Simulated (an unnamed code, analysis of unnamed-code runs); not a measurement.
# Charge state 0 of V_Cl in SrCl2 (Fm-3m), part 2 of 2

Aim: the structure, spin and electronic states of V_Cl in SrCl2 (Fm-3m) with charge 0. The model is a cell of 135 host atoms with 1 Cl taken out.

unnamed code; plane-wave PAW DFT, LDA; relaxation and single points of a defect supercell.

So far: Set-up; Geometry, LDA.

## 3. Single point on the relaxed structure

Level of this step: plane-wave PAW DFT, LDA; single point of a neutral defect supercell on the structure relaxed with LDA (unnamed code).

This run also reports how far each state near the gap is spread, and the spin density at the nuclei.

Input file q0_M1.point/input.yaml:

```yaml
crystal:
  checkpoint: "../q0_M1.relax_smeared.run"
  host: checkpoint
basis:
  ecutwfc: 420
  xc_grid: 2
hamiltonian:
  xc: lda
kpoints:
  mp_grid: { grid: [1, 1, 1] }
magnetization:
  spin_polarized: true
  initial_magnetization: 1
  spin_locking: { lock_magnetization: hard }
scf:
  occupations: { method: fermi_dirac, width: 0.01 }
  max_iter: 80
output:
  forces: true
  eigenvalues: true
  charged_corrections:
    epsilon: 3.02
    static_epsilon: 7.8
    defect_position: [0.25, 0.583333, 0.55]
  eigenstates: { localisation: true }
  populations: true
  efg: {}
  band_densities: [{ bands: [v1, v1] }, { bands: [c1, c1] }]
  write_density: true
  write_potential: true
  volumetric_format: npy
  elf: true
checkpoint:
  write: "../q0_M1.point.run"
  compress: false
  write_wavefunctions: false
  write_every: 100000
```

On the command line:

```console
dft run input.yaml --threads 4 --pin off --max-ram 15073MiB --backend cpu --events-out ev --progress --plain --runs-dir out
```

Numbers of over 12 decimals in the logs are rounded to 6 here.

Output:

```text
[...]
crystal.checkpoint: the structure is that of <dir>, a `relax` run, at its step 4: its result, under lda at a charge of 0 e; 134 atoms read, 0 with a starting moment; no density is read with it (checkpoint.read); crystal.structure_sha256 for this input is
Sr: output.efg is read without spin–orbit coupling, which moves field gradients at and beside such atoms by some per cent and up to a factor of two; PAW files take it under magnetization.noncollinear and magnetization.spin_orbit
[...]
Crystal: 134 atoms, lattice volume = 3540.354 Å³
Basis set: ecut = 420 eV, 69141 PW (Γ), exchange–correlation on 200×200×324 points (8 copies of the dense FFT grid, shifted against one another)
Bands: 671, of which v1, the nominal top of the filled ones, is band 537 counted from 1 (536 counted from 0)
Symmetry: 1 space group operations
[...]
k-points: 1
[...]
Starting moments: Σ|m| = 1 μB on 134 of 134 sites
[...]
SCF iter   1: F=—  HF=-248316.602385 eV  |F-HF|=—  |Δ(HF+E_count)|=         —  Δρ=2.29e-2 (↑2.29e-2 ↓2.29e-2)  dr2=1.46e2  dr2_m=3.08e-2  M=1.000 μB ∫|m|=1.037 μB  β_m=0.30  ethr=3.10e-3  ⟨swp⟩=13.0  Hψ=8996  notcnv=0  defer=4
[...]
SCF iter   9: F=-248255.667038 eV  HF=-248255.667038 eV  |F-HF|=2.03e-8  |Δ(HF+E_count)|=   1.75e-6  Δρ=6.66e-7 (↑6.66e-7 ↓6.58e-7)  dr2=5.71e-8  dr2_m=4.28e-10  M=1.000 μB ∫|m|=1.021 μB  ethr=9.32e-12  ⟨swp⟩=21.5  Hψ=14623  notcnv=0
SCF 1 converged in 9 iterations: F = -248255.667038 eV  dr2 = 5.71e-8
[...]
SCF converged after 9 iterations
Stability checked in part: among states of this total moment the steps that led to this state did not find it unstable. No probe was made; neither looks for a lower state of another moment (fixed_total_moment; see scf.lower_state_search)
Magnetization: 1.0000 μB (537.0000 up, 536.0000 down)
Absolute magnetization: 1.0198 μB (∫|ρ↑−ρ↓|, with the PAW one-centre terms)
[...]
Per-site moments (μB) at R_I (Å): [(3.664175737475381e-5, 1.214463), (2.4510238699773276e-5, 1.214578), (3.6337856610450664e-5, 1.215047), [... 131 left out ...]
Free energy (F): -248255.667038 eV
[...]
Internal energy: -248255.667038 eV  (E = F + TS)
E sigma→0 (E₀):  -248255.667038 eV
Fermi energy:    8.058736 (↑ 8.292415, ↓ 5.871630) eV
[...]
--- Forces (eV/Å), atoms counted from 1 ---
  atom   1  Sr    -0.00281817     0.00231668    -0.00006981
  atom   2  Cl     0.00166386    -0.00027488     0.00062623
  [... 23 atoms left out ...]
  atom  26  Cl     0.00051142     0.00018722     0.00294205
  [... 11 atoms left out ...]
  atom  38  Cl    -0.00041919     0.00250246     0.00309373
  atom  39  Sr    -0.00458992     0.00671005     0.00030494
  [... 1 atom left out ...]
  atom  41  Cl    -0.00184617    -0.00347996     0.00123962
  [... 26 atoms left out ...]
  atom  68  Cl     0.00178658     0.00058172     0.00154304
  atom  69  Sr     0.00619536    -0.00486345     0.00409447
  [... 1 atom left out ...]
  atom  71  Cl     0.00119451     0.00650842     0.00263422
  [... 9 atoms left out ...]
  atom  81  Sr     0.00468919     0.00365808    -0.00370246
  [... 1 atom left out ...]
  atom  83  Cl     0.00312704    -0.00120052    -0.00592722
  atom  84  Sr    -0.00469775    -0.00084335    -0.00601935
  [... 50 atoms left out ...]
  max |Σ_I F_I| component: 1.78e-6 eV/Å
--- PAW observables at the nuclei: V_zz in 10²¹ V/m², potentials from the cell's mean, atoms counted from 1 ---
  [... 50 lines on atoms farther from the defect left out ...]
  atom  26  Cl V_zz =    +0.940000   η = 0.1030   by run symmetry: allowed
            electrostatic potential = -1775.582344 V   contact ρ = 23904.505124 e/Å³   contact ρ_s (e/Å³): all electrons +0.434957, valence +0.430427
  [... 22 lines on atoms farther from the defect left out ...]
  atom  38  Cl V_zz =    +0.945790   η = 0.0508   by run symmetry: allowed
[...]
atom  39  Sr V_zz =    +2.293431   η = 0.0076   by run symmetry: allowed
[...]
atom  41  Cl V_zz =    +0.952412   η = 0.0970   by run symmetry: allowed
[...]
atom  68  Cl V_zz =    +0.938360   η = 0.0623   by run symmetry: allowed
[...]
atom  69  Sr V_zz =    +2.274116   η = 0.0044   by run symmetry: allowed
[...]
atom  71  Cl V_zz =    +0.954800   η = 0.0878   by run symmetry: allowed
[...]
atom  81  Sr V_zz =    +2.231960   η = 0.0165   by run symmetry: allowed
[...]
atom  83  Cl V_zz =    +0.941235   η = 0.0622   by run symmetry: allowed
[...]
atom  84  Sr V_zz =    +2.286319   η = 0.0087   by run symmetry: allowed
[...]
--- Band table (eV) ---
[...]
--- Löwdin populations: 134 sites ---
  site symbol       q [e]    m [muB]
     0     Sr      8.3714     0.0002
     1     Cl      7.7023     0.0000
  [... 23 atoms left out ...]
    25     Cl      7.7037     0.0087
  [... 11 atoms left out ...]
    37     Cl      7.7037     0.0086
    38     Sr      8.4543     0.1121
  [... 1 atom left out ...]
    40     Cl      7.7037     0.0087
  [... 26 atoms left out ...]
    67     Cl      7.7037     0.0086
    68     Sr      8.4533     0.1110
  [... 1 atom left out ...]
    70     Cl      7.7037     0.0087
  [... 9 atoms left out ...]
    80     Sr      8.4518     0.1095
  [... 1 atom left out ...]
    82     Cl      7.7036     0.0086
    83     Sr      8.4542     0.1120
  [... 50 atoms left out ...]
  spilling = 0.009690 (of n_electrons = 1073.000000)
--- Band densities, each state counted as filled ---
  window                                       electrons  max residual (eV)  cut levels
  bands: [v1, v1]                    1.000000 + 1.000000             4.7e-4           0
  bands: [c1, c1]                    1.000000 + 1.000000             2.5e-4           0
```

Run time: 4.5 min. Hardware: 4 threads of Arm Neoverse V2, shared host; peak memory 9.2 GiB; 18 min of CPU time.

States next to the filling edge at the first k-point, on the run's own zero (eigenstates.tsv). The participation number counts the atoms that a state is spread over, of 134; bands count from 0.

| spin | band | energy (eV) | occupation | participation | largest share on | share |
| --- | --- | --- | --- | --- | --- | --- |
| down | 530 | 3.343 | 1.00 | 44.1 | Cl94 | 0.04 |
| down | 531 | 3.344 | 1.00 | 59.3 | Cl32 | 0.03 |
| down | 532 | 3.363 | 1.00 | 57.4 | Cl21 | 0.03 |
| down | 533 | 3.364 | 1.00 | 57.5 | Cl43 | 0.03 |
| down | 534 | 3.375 | 1.00 | 72.3 | Cl80 | 0.02 |
| down | 535 | 3.376 | 1.00 | 72.4 | Cl80 | 0.02 |
| down | 536 | 8.358 | 0.00 | 19.1 | Sr39 | 0.10 |
| down | 537 | 8.903 | 0.00 | 102.1 | Sr39 | 0.03 |
| down | 538 | 8.943 | 0.00 | 100.9 | Sr99 | 0.02 |
| down | 539 | 8.949 | 0.00 | 99.7 | Sr27 | 0.02 |
| down | 540 | 8.952 | 0.00 | 106.7 | Sr33 | 0.02 |
| up | 531 | 3.343 | 1.00 | 49.0 | Cl32 | 0.04 |
| up | 532 | 3.362 | 1.00 | 58.7 | Cl21 | 0.03 |
| up | 533 | 3.363 | 1.00 | 58.8 | Cl43 | 0.03 |
| up | 534 | 3.374 | 1.00 | 71.5 | Cl80 | 0.02 |
| up | 535 | 3.375 | 1.00 | 71.6 | Cl100 | 0.02 |
| up | 536 | 7.760 | 1.00 | 10.8 | Sr39 | 0.14 |
| up | 537 | 8.825 | 0.00 | 127.8 | Sr39 | 0.01 |
| up | 538 | 8.931 | 0.00 | 92.5 | Sr84 | 0.03 |
| up | 539 | 8.937 | 0.00 | 99.5 | Sr114 | 0.02 |
| up | 540 | 8.941 | 0.00 | 101.0 | Sr22 | 0.02 |
| up | 541 | 8.942 | 0.00 | 101.7 | Sr108 | 0.02 |

Under LDA at the zone centre alone, the highest filled state is spin up, spread over 11 of 134 atoms, and the lowest empty one, 0.60 eV above it, is spin down, spread over 19 of 134 atoms.

Valence electrons by atom (Löwdin), nearest atoms first, with the excess over far atoms of the same element, which can also hold differences between inequivalent host sites (the log counts sites from 0):

| atom | distance from the centre (Å) | electrons | excess |
| --- | --- | --- | --- |
| Sr39 | 2.94 | 8.454 | 0.082 |
| Sr84 | 2.94 | 8.454 | 0.082 |
| Sr69 | 2.95 | 8.453 | 0.081 |
| Sr81 | 2.95 | 8.452 | 0.080 |
| Cl41 | 3.34 | 7.704 | 0.001 |
| Cl71 | 3.34 | 7.704 | 0.001 |
| Cl26 | 3.34 | 7.704 | 0.001 |
| Cl38 | 3.35 | 7.704 | 0.001 |

The atoms' spheres hold 0.20 of the 1 μB, none over 0.03 μB.

Isotropic hyperfine couplings from the contact spin densities (Fermi contact term with core polarisation, no dipolar part), the largest:

| atom | isotope | distance from the centre (Å) | contact spin density (e/Å³) | A (MHz) |
| --- | --- | --- | --- | --- |
| Sr39 | 87Sr | 2.94 | 1.29 | -37.1 |
| Sr84 | 87Sr | 2.94 | 1.28 | -36.9 |
| Sr69 | 87Sr | 2.95 | 1.27 | -36.4 |
| Sr81 | 87Sr | 2.95 | 1.24 | -35.6 |
| Cl71 | 35Cl | 3.34 | 0.438 | 28.4 |
| Cl41 | 35Cl | 3.34 | 0.437 | 28.4 |
| Cl38 | 35Cl | 3.35 | 0.436 | 28.3 |
| Cl26 | 35Cl | 3.34 | 0.435 | 28.3 |
| Cl83 | 35Cl | 3.35 | 0.434 | 28.2 |
| Cl68 | 35Cl | 3.35 | 0.433 | 28.1 |

Spin density in the ac plane at fractional y = 0.583, through the centre, with atoms of Cl within 0.45 Å of it.

Ten even steps from '0' (-0.01 × 1e-2 e/Å³) to '9' (3.52 × 1e-2 e/Å³), each cell a mean:
```
00000000000000000000000000000000000000000
00000000000000000000000000000000000000000
00000000000000000000000000000000000000000
00000000000000000000000000000000000000000
00000000000000000000000000000000000000000
00000000000000000000000000000000000000000
00000000000000000000000000000000000000000
00000000000000000000000000000000000000000
00001222221100000000000000000000000000000
00013566666643100000000000000000000000000
00002467999987531000000000000000000000000
00000123578987642100000000000000000000000
00000000123455432100000000000000000000000
00000000000000000000000000000000000000000
00000000000000000000000000000000000000000
00000000000000000000000000000000000000000
00000000000000000000000000000000000000000
00000000000000000000000000000000000000000
00000000000000000000000000000000000000000
00000000000000000000000000000000000000000
00000000000000000000000000000000000000000
00000000000000000000000000000000000000000
00000000000000000000000000000000000000000
00000000000000000000000000000000000000000
```
Columns run along a (14.4 Å), rows up along c (24.0 Å). Atoms in or near the plane, at fractional coordinates: Cl at (0.25, 0.15), Cl at (0.25, 0.35), Cl at (0.25, 0.75), Cl at (0.25, 0.95), Cl at (0.58, 0.15), Cl at (0.58, 0.35), Cl at (0.58, 0.55), Cl at (0.58, 0.75), Cl at (0.58, 0.95), Cl at (0.92, 0.15), Cl at (0.92, 0.35), Cl at (0.92, 0.55), Cl at (0.92, 0.75), Cl at (0.92, 0.95).

ELF of down spins in the ac plane at fractional y = 0.583, through the centre, with atoms of Cl within 0.45 Å of it. It is the smooth field of the valence electrons, not physical close to the nuclei.

Ten even steps from '0' (0.00) to '9' (0.87), each cell a mean:
```
22210169988974122103899888631220049998985
84000026887899720000379878995100015897799
53100000135666420000002456654100000024566
32100000000012320000000000232100000000012
56630146765213565202577642246641036765312
31110169987885211002799779741110049997896
84100014798899730000258889996200003688899
32000000013444310000000234442100000013444
43200000000023431000010000244310001100013
45541000000013565202688763235541047887532
41000000000000000002799769962000048986798
85100000000000000000147899996200002578999
21000000000000000000000122221000000001222
55310012210024652000121100355420011211013
24430169998632344202799875324431048998742
62000048986798410001699768973000037996799
84100001478999730000025789986200001368899
11000000000111100000000001111000000000011
66420023331014663101233210256520013332013
23320169999852233103899987422331049999863
73000037986799620001589768984100026996799
74100000257787630000013678875200000246788
21000000000012210000000000121000000000011
67520035543114664101455421256630024553213
```
Columns run along a (14.4 Å), rows up along c (24.0 Å). Atoms in or near the plane, at fractional coordinates: Cl at (0.25, 0.15), Cl at (0.25, 0.35), Cl at (0.25, 0.75), Cl at (0.25, 0.95), Cl at (0.58, 0.15), Cl at (0.58, 0.35), Cl at (0.58, 0.55), Cl at (0.58, 0.75), Cl at (0.58, 0.95), Cl at (0.92, 0.15), Cl at (0.92, 0.35), Cl at (0.92, 0.55), Cl at (0.92, 0.75), Cl at (0.92, 0.95).

Electrostatic potential energy in the ac plane at fractional y = 0.583, through the centre, with atoms of Cl within 0.45 Å of it. With pseudopotentials it is smooth inside the atoms' cores, unlike the true potential.

Values in eV, 13 rows by 16 columns, each cell a mean:
```
  6   6   7 -18 -23   4   5   7  -7 -28  -2   6   7   3 -27 -13
  7   9  10   9   3   5   8  10  10   5   4   8  10  10   7   3
 -2   3   7  -2   1   0   0   7   1  -1   2  -1   5   5  -3   3
  8   9   9  -8 -21   5   9   9   1 -22  -3   9   9   7 -17 -14
  1   7  10   9   6   1   5   9  10   7   2   3   8  10   8   4
  3   4   9  10   9   5   3   7  -6 -21   0   3   6   3 -22  -7
  8  10  10  10   9   8   9  10   9  -2   1   9  10  10   2  -3
 -2   3   8   5   5  -1   1   8   7   5   1  -2   6   8   5   4
  7   8   8 -15 -25   4   7   8  -4 -29  -4   8   8   4 -25 -15
  4   8  10   9   6   4   7  10  10   7   4   6   9  10   8   5
  0   3   7 -10  -6   2   1   7  -3 -11   2   0   5   3 -13  -1
  8   9  10   0 -13   5   9  10   6 -12  -2   9   9   9  -7  -9
 -1   5   9   9   6  -1   2   8   9   7   1   0   7   9   8   4
```
Columns run along a (14.4 Å; values clipped at the 3rd and 97th percentile), rows up along c (24.0 Å). Atoms in or near the plane, at fractional coordinates: Cl at (0.25, 0.15), Cl at (0.25, 0.35), Cl at (0.25, 0.75), Cl at (0.25, 0.95), Cl at (0.58, 0.15), Cl at (0.58, 0.35), Cl at (0.58, 0.55), Cl at (0.58, 0.75), Cl at (0.58, 0.95), Cl at (0.92, 0.15), Cl at (0.92, 0.35), Cl at (0.92, 0.55), Cl at (0.92, 0.75), Cl at (0.92, 0.95).

From the caveats of place-levels on the LDA run of this state at the zone centre alone, each cut to its opening words:

- charge 0 (1 μB): its only k-point is the zone centre, where a defect's energies can be off by tenths of an eV or more

## 4. What came out

```
charge                                                                 : 0
total moment                                                           : 1.00 μB, locked in the input
energy gained in the first finished relaxation of this state as set up : 0.70 eV, from the randomly displaced start
largest displacement from the ideal sites                              : 0.06 Å
atoms nearest to the centre                                            : Sr 2.94, Sr 2.94, Sr 2.95, Sr 2.95, Cl 3.34, Cl 3.34, Cl 3.34, Cl 3.35, Cl 3.35, Cl 3.35 Å
highest filled state at the first k-point                              : spin up, spread over 11 of 134 atoms
lowest empty state at the first k-point                                : 0.60 eV above it, spin down, spread over 19 of 134 atoms
largest contact hyperfine coupling                                     : -37 MHz (87Sr, Sr39)
```

At charge 0 the cell relaxes by 0.70 eV from its start (a figure that depends in part on that start) in its first finished relaxation; after the last one (LDA) atoms stand up to 0.06 Å from the ideal sites; at the first k-point the highest filled state is spread over 11 of 134 atoms and the lowest empty one lies 0.60 eV above it. place-levels (LDA) holds charge 0 at 1 μB, and puts (+1/0) at 4.36 eV above the valence top, with a gap of 5.10 eV. The energy fell by 0.703 eV from the randomly displaced start; against the sites as typed, Cl71 ends farthest off, by 0.06 Å, once the mean shift is taken out. What this leaves open: LDA makes the gap too small and tends to spread out bound carriers.

[Logs are printed without paths, hosts, clocks, repeated set-up lines and the standing remarks that a program may print on its own settings, such as how far it seeks lower states.]

[Hosts, paths, dates, database ids (printed as entryN), source tags and the programs' standing remarks are cut or masked in the printed files.]

[A defect's name tells the site on which it was built; relaxed atoms can leave that site.]

[For some hosts the program warned that the k-mesh of the response run may be too coarse for force constants and the static dielectric constant; such warnings are not shown here.]
